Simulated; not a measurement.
## WSO (model structure): second-harmonic generation and kin

Aim: the second-order susceptibility of WSO (model structure), which has no centre of inversion. The cell was made here by substitution or stacking, whether or not such a phase is known.

Program: an electronic-structure code. Level of theory: DFT, PBE, plane-wave PAW, default files, scalar-relativistic, independent-particle optical response without local fields. Results are calculated unless marked as measured.

## 1. The structure

The cell holds 3 atoms: 1 W, 1 S and 1 O. Its edges and angles: a = 2.860 Å, b = 2.860 Å, c = 29.470 Å, α = 90.0°, β = 90.0°, γ = 60.0°. The S of the upper face replaced by O in a single layer of WS2. Vacuum lies along c. The height across the vacuum is the one that the program set for its solve, not the one typed.

## 2. Relaxation

Spectra hang on bond lengths, so the cell is first brought to its minimum.

This step: DFT, PBE, plane-wave PAW, default files, scalar-relativistic, relaxation.

Input file input.yaml:

```yaml
crystal:
  lattice:
    - [2.86002742, 0.0, 0.0]
    - [1.43001371, 2.47685641, 0.0]
    - [0.0, 0.0, 19.130357]
  atoms:
    - { symbol: W, position: [0.33333333, 0.33333333, 0.49911008] }
    - { symbol: S, position: [0.0, 0.0, 0.4259033] }
    - { symbol: O, position: [0.0, 0.0, 0.5740967] }
  periodic: [true, true, false]
kpoints:
  mp_grid: { grid: [9, 9, 1] }
scf:
  occupations: { method: fermi_dirac, width: 0.05 }
hamiltonian:
  xc: pbe
  pseudopotentials: { kind: paw }
output:
  forces: true
  stress: true
relax:
  f_tol: 0.02
  max_steps: 50
  cell: {}
```

Launch:

```sh
> dft run input.yaml --threads 4 --pin off --max-ram 8192MiB --backend cpu --events-out ev --progress --plain --runs-dir out
```

Numbers of over 12 decimals in the logs are rounded to 6 here.

The log of the run:

```text
[...]
F+E_penalty+E_count = -11855.67723297 eV   max|allowed force component| = 6.777e-3 eV/Å   (the final SCF, on the basis selected at the relaxed cell)
  cell:  # Å, volume = 230.5265 Å³
    - [3.005420, 0, 0]
    - [1.502710, 2.602770, 0]
    - [0, 0, 29.469985]
  atoms:
    - { symbol: W, position: [0.333333, 0.333333, 0.329690] }
    - { symbol: S, position: [-6.600033588939847e-17, -6.167905696957427e-17, 0.274207] }
    - { symbol: O, position: [-6.821425415976993e-17, -6.167905696957427e-17, 0.369246] }
[key lines of the parts left out:]
SCF converged after 7 iterations
Free energy (F): -11855.677233 eV
Fermi energy:    -4.855361 eV
P = ½ c Tr σ = -0.0108 N/m
```

The job ended after 12 s (4 threads of Arm Neoverse V1, shared host; peak memory 0.49 GiB; 44 s of CPU time).

With the open boundary the program solves in a cell lengthened to 29.5 Å along the normal; volumes below are of that cell.

Step by step:

| step | energy less that of the first step (eV) | largest force component (eV/Å) | volume (Å³) |
| --- | --- | --- | --- |
| 1 | 0.0000 | 12.3849 | 208.76 |
| 2 | -1.8044 | 1.5555 | 229.69 |
| 3 | -1.8596 | 0.0270 | 229.82 |
| 4 | -1.8596 | 0.0010 | 229.99 |
| 5* | -1.8744 | 0.0032 | 229.99 |
| 6 | -1.8744 | 0.0125 | 230.41 |
| 7 | -1.8744 | 0.0068 | 230.53 |
| 8* | -1.8746 | 0.0068 | 230.53 |

Relaxation steps marked * repeat the geometry before them on a plane-wave basis chosen anew for their cell, so energy and pressure can jump there.

The run keeps the 6 symmetry operations that it works with, so distortions that break them were not tested.

| cell as run | before | after | change |
| --- | --- | --- | --- |
| a (Å) | 2.860 | 3.005 | +5.1 % |
| b (Å) | 2.860 | 3.005 | +5.1 % |

The atoms that moved most (Å, along periodic axes as changes of fractional coordinates times the final cell, across vacuum about the mean position):

| atom | dx | dy | dz | length |
| --- | --- | --- | --- | --- |
| W1 | 0.000 | 0.000 | 0.168 | 0.168 |
| O3 | 0.000 | 0.000 | -0.101 | 0.101 |
| S2 | 0.000 | 0.000 | -0.067 | 0.067 |

The relaxed structure:

```
W S O
1.0
     3.00542    0.00000    0.00000
     1.50271    2.60277    0.00000
     0.00000    0.00000   29.46999
W S O
1 1 1
Cartesian
  1.5027 0.8676 9.7160
  0.0000 0.0000 8.0809
  0.0000 0.0000 10.8817
```

The relaxation ends with a largest force component of 0.0068 eV/Å.

## 3. Ground state and bands

The self-consistent density comes first; it also tells whether there is a gap, which decides the occupations and the need for a Drude term.

This step: DFT, PBE, plane-wave PAW, default files, scalar-relativistic, ground state.

Input file input.yaml:

```yaml
crystal:
  lattice:
    - [3.0054198889, 0.0, 0.0]
    - [1.5027099444, 2.6027699728, 0.0]
    - [0.0, 0.0, 29.4699852941]
  atoms:
    - { symbol: W, position: [0.3333333333, 0.3333333333, 0.3296899222] }
    - { symbol: S, position: [0.0, 0.0, 0.2742074772] }
    - { symbol: O, position: [0.0, 0.0, 0.3692456384] }
  periodic: [true, true, false]
kpoints:
  mp_grid: { grid: [9, 9, 1] }
  band_path:
    path:
      - [0.0, 0.0, 0.0]
      - [0.0, -0.5, 0.0]
      - [0.33333333, -0.33333333, 0.0]
      - [0.0, 0.0, 0.0]
    npoints: 20
scf:
  occupations: { method: fermi_dirac, width: 0.05 }
  n_extra_bands: 7
hamiltonian:
  xc: pbe
  pseudopotentials: { kind: paw }
output:
  forces: true
  stress: true
  populations: true
  write_bands: true
  write_density: true
  write_potential: true
  elf: true
  volumetric_format: npy
```

The log of the run:

```text
[...]
Crystal: 3 atoms, lattice volume = 230.527 Å³
Basis set: ecut = 420 eV, 4359 PW (Γ), exchange–correlation on 48×48×400 points (8 copies of the dense FFT grid, shifted against one another)
Bands: 20, of which v1, the nominal top of the filled ones, is band 13 counted from 1 (12 counted from 0)
[...]
k-points: 12 of 81 (time reversal used)
[...]
SCF 1 converged in 9 iterations: F = -11855.677233 eV  dr2 = 1.74e-8
[...]
SCF converged after 9 iterations
Free energy (F): -11855.677233 eV
[...]
Fermi energy:    -4.855356 eV
[...]
```

Elapsed: 5.9 s, on 4 threads; peak memory 0.53 GiB; 22 s of CPU time.

This step gave:

| Property | Result |
| --- | --- |
| free energy | -11855.6772 eV |
| Fermi energy | -4.855 eV |
| gap by band count | 1.551 eV |
| electrons | 26 |
| symmetry operations | 6 |
| gap on the path | 1.551 eV |
| least direct gap on the path | 2.326 eV |

There is a gap, 1.55 eV on the path. The cell is left with forces up to 0.01 eV/Å after its relaxation.

## 4. Spectrum

The spectrum is a sum over vertical transitions between filled and empty bands at the fixed density, so many empty bands are needed.

This step: DFT, PBE, plane-wave PAW, default files, scalar-relativistic, independent-particle optical response without local fields.

input.yaml, the sections that differ from step 3:

```yaml
kpoints:
  mp_grid: { grid: [9, 9, 1] }
scf:
  occupations: { method: fixed }
output:
  optics:
    e_range: [0, 15]
    de: 0.05
    sigma: 0.2
    nscf_kmesh: { grid: [21, 21, 1] }
    bands: { spectra_wanted_up_to: 15 }
# crystal, hamiltonian: as in step 3
```

The log of the run:

```text
[...]
Crystal: 3 atoms, lattice volume = 230.527 Å³
Basis set: ecut = 420 eV, 4359 PW (Γ)
Bands: 17, of which v1, the nominal top of the filled ones, is band 13 counted from 1 (12 counted from 0)
Symmetry: 6 space group operations
[...]
k-points: 12 of 81 (time reversal used)
[...]
SCF iter   1: F=—  HF=-11855.678566 eV  |F-HF|=—  |Δ(HF+E_count)|=         —  Δρ=4.26e-3  dr2=6.29e-2  ethr=1.77e-3  ⟨swp⟩=7.8  Hψ=1424  notcnv=0  defer=24
[...]
SCF iter  13: F=-11855.677225 eV  HF=-11855.677225 eV  |F-HF|=3.64e-12  |Δ(HF+E_count)|=  3.82e-11  Δρ=2.02e-8  dr2=1.56e-12  ethr=1.00e-12  ⟨swp⟩=2.8  Hψ=438  notcnv=0
SCF 1 converged in 13 iterations: F = -11855.677225 eV  dr2 = 1.56e-12
[...]
NSCF: frozen V_eff on 48 k-points
[...]
output.optics: what the bands over the 56 summed would add to eps1, eps2 and the energy-loss function is held between a lower and an upper bound (7 Lanczos steps). eps1, eps2 and their loss function (loss_summed_bands) are given on every row as the summed bands alone make them. Along an axis, on a row where the two bounds hold the loss function to about 1 % of the greater of itself and 0.5 % of |1/eps|, its cell (loss_completed) is given, with the completed eps1 and eps2 that it is formed of (a cell that is left empty reads nan in the table and null in the record). The two bounds hold it so along every axis on all 301 rows up to 15.000 eV. [rest of the remark cut]
SCF converged after 13 iterations
Free energy (F): -11855.677225 eV
[...]
Internal energy: -11855.677225 eV  (E = F + TS)
E sigma→0 (E₀):  -11855.677225 eV
Fermi energy:    -5.613865 eV
[...]
--- Band table (eV; the first three rows and the last of 12) ---
  k-point 0: bands = [... 9 lower, -9.1038, -7.8392, -7.8392, -5.6139, -3.2783, -3.2783, -2.7513, -2.7513]
  k-point 1: bands = [... 9 lower, -9.1456, -8.2153, -8.0175, -5.8579, -3.4451, -3.2816, -3.0251, -2.4883]
  k-point 2: bands = [... 9 lower, -9.9390, -8.4804, -8.2249, -6.6106, -3.6643, -3.3164, -2.8151, -1.8336]
  k-point 11: bands = [... 9 lower, -10.6442, -9.8198, -8.8198, -6.5618, -4.0630, -2.4844, -1.6289, -0.8795]
```

Elapsed: 49 s, on 4 threads; peak memory 1.2 GiB.

Read-outs, printed or worked out from the files:

| Quantity | Value |
| --- | --- |
| static polarisability along x | 5.460 Å |
| onset (0.5 % absorbance, or the direct gap if higher) | 2.326 eV |
| strongest absorbance peak | 4.967 eV |
| peak absorbance | 24.33 % |
| least direct gap on the mesh | 2.326 eV |
| bands summed | 56 |
| spectra valid up to | 21.02 eV |
| program's estimate of the k-sum error in Im epsilon | 0.69 % |
| electrons in the f-sum | 19.06 |

The absorbance of the free sheet, E ∥ x or y by photon energy; read off at these points:

| photon energy (eV) | absorbance of the free sheet, E ∥ x or y (%) |
| --- | --- |
| 1.50 | 0 |
| 2.00 | 0.108 |
| 2.50 | 9.61 |
| 3.00 | 13.1 |
| 3.30 | 14.6 |
| 3.50 | 12.1 |
| 4.00 | 9.63 |
| 4.20 | 14.0 |
| 4.50 | 12.3 |
| 5.00 | 24.2 |
| 5.50 | 14.1 |
| 6.00 | 15.8 |
| 6.50 | 11.6 |
| 7.00 | 10.2 |
| 7.50 | 13.8 |
| 8.00 | 12.0 |
| 8.50 | 16.2 |
| 9.00 | 13.0 |
| 9.50 | 9.31 |
| 10.00 | 9.65 |
| 10.50 | 9.18 |
| 11.00 | 8.01 |
| 11.50 | 9.80 |
| 11.75 | 11.2 |
| 12.00 | 9.75 |
| 12.50 | 9.42 |
| 13.00 | 5.08 |
| 13.50 | 6.36 |
| 14.00 | 6.89 |
| 14.50 | 5.74 |
| 15.00 | 6.02 |

## 5. Second-order susceptibility

The static χ(2) follows from first-order wave functions by the 2n+1 theorem, local fields included.

This step: DFT, PBE, plane-wave PAW, default files, scalar-relativistic, static second-order response by perturbation theory.

Changes to input.yaml since step 4:

```diff
@@ -17,8 +17,3 @@
   pseudopotentials: { kind: paw }
-output:
-  optics:
-    e_range: [0, 15]
-    de: 0.05
-    sigma: 0.2
-    nscf_kmesh: { grid: [21, 21, 1] }
-    bands: { spectra_wanted_up_to: 15 }
+dielectric:
+  raman: true
```

The log of the run:

```text
[...]
Crystal: 3 atoms, lattice volume = 230.527 Å³
Basis set: ecut = 420 eV, 4359 PW (Γ), exchange–correlation on 48×48×400 points (8 copies of the dense FFT grid, shifted against one another)
Bands: 17, of which v1, the nominal top of the filled ones, is band 13 counted from 1 (12 counted from 0)
[...]
k-points: 25 of 81 (irreducible under 2 space group operations, time reversal used)
[...]
SCF 1 converged in 14 iterations: F = -11855.677233 eV  dr2 = 1.70e-11
[...]
DFPT response loops at Γ: preconditioner auto → none (the input reference at scf.mixing.eps_inf says where Resta's filter doesn't serve); β = 0.50; Broyden in place of MSR1
[...]
Bands: 14, of which v1, the nominal top of the filled ones, is band 13 counted from 1 (12 counted from 0)
k-points: 210 of 800 (irreducible under 2 space group operations, time reversal used)
[...]
SCF 1 converged in 8 iterations: F = -11855.672149 eV  dr2 = 3.38e-12
[...]
SCF converged after 14 iterations
Free energy (F): -11855.677233 eV
[...]
Fermi energy:    -5.613977 eV
[...]
ε∞ (high-frequency dielectric tensor):
[...]
α∞ (the layer's polarisability for a field applied outside it; Å, Gaussian; ε∞ is over the cell's 29.470 Å):
[...]
solved inside a basis spanned on kpoints, on 20×20×2 k-points: ε∞ is read to err by 8.7e-3, Z* by 1.5e-2 e (field_mesh: kpoints solves on kpoints); Z* is corrected for what the basis lacks
[...]
```

Elapsed: 8.1 min, on 4 threads; peak memory 2.5 GiB.

Numbers from this step:

* largest chi(2) component at low energy: 21.24 nm pm/V

Static second-order susceptibility; symmetry ties some of these components together, cell value times cell height. Chi2, by row:

| component | χ(2) (nm·pm/V) |
| --- | --- |
| xxy | 21.24 |
| xxz | 3.46 |
| yyy | -21.24 |
| yyz | 3.46 |
| zzz | 0.28 |

## 6. What came out

```yaml
gap_on_the_path: 1.55 eV
least_direct_gap_on_the_path: 2.33 eV
static_polarisability_along_x: 5.46 Å
onset_0p5_absorbance_or_the_direct_gap_if_higher: 2.33 eV
strongest_absorbance_peak: 4.97 eV
peak_absorbance: 24.3 %
largest_chi_2_component_at_low_energy_second_order_susceptibility: 21.2 nm pm/V
```

**Reading.** The largest component at low energy is 21.2 nm pm/V. In the base spectrum excitons and phonon-assisted transitions are missing, and so are local fields; PBE gaps are as a rule too small, which pulls the onset down and the polarisability up. In the base run ε includes the program's bounded estimate of what the bands above those summed add. Spin-orbit coupling is left out although heavy atoms are present. In the base run the cell is 29.5 Å high, and the in-plane polarisability is (ε − 1) times that height over 4π; a run in another cell uses its own height.

[Logs are printed without paths, hosts, clocks, repeated set-up lines and the standing remarks that a program may print on its own settings, such as how far it seeks lower states.]

[Hosts, paths, dates, database ids (printed as entryN), source tags and the programs' standing remarks are cut or masked in the printed files.]
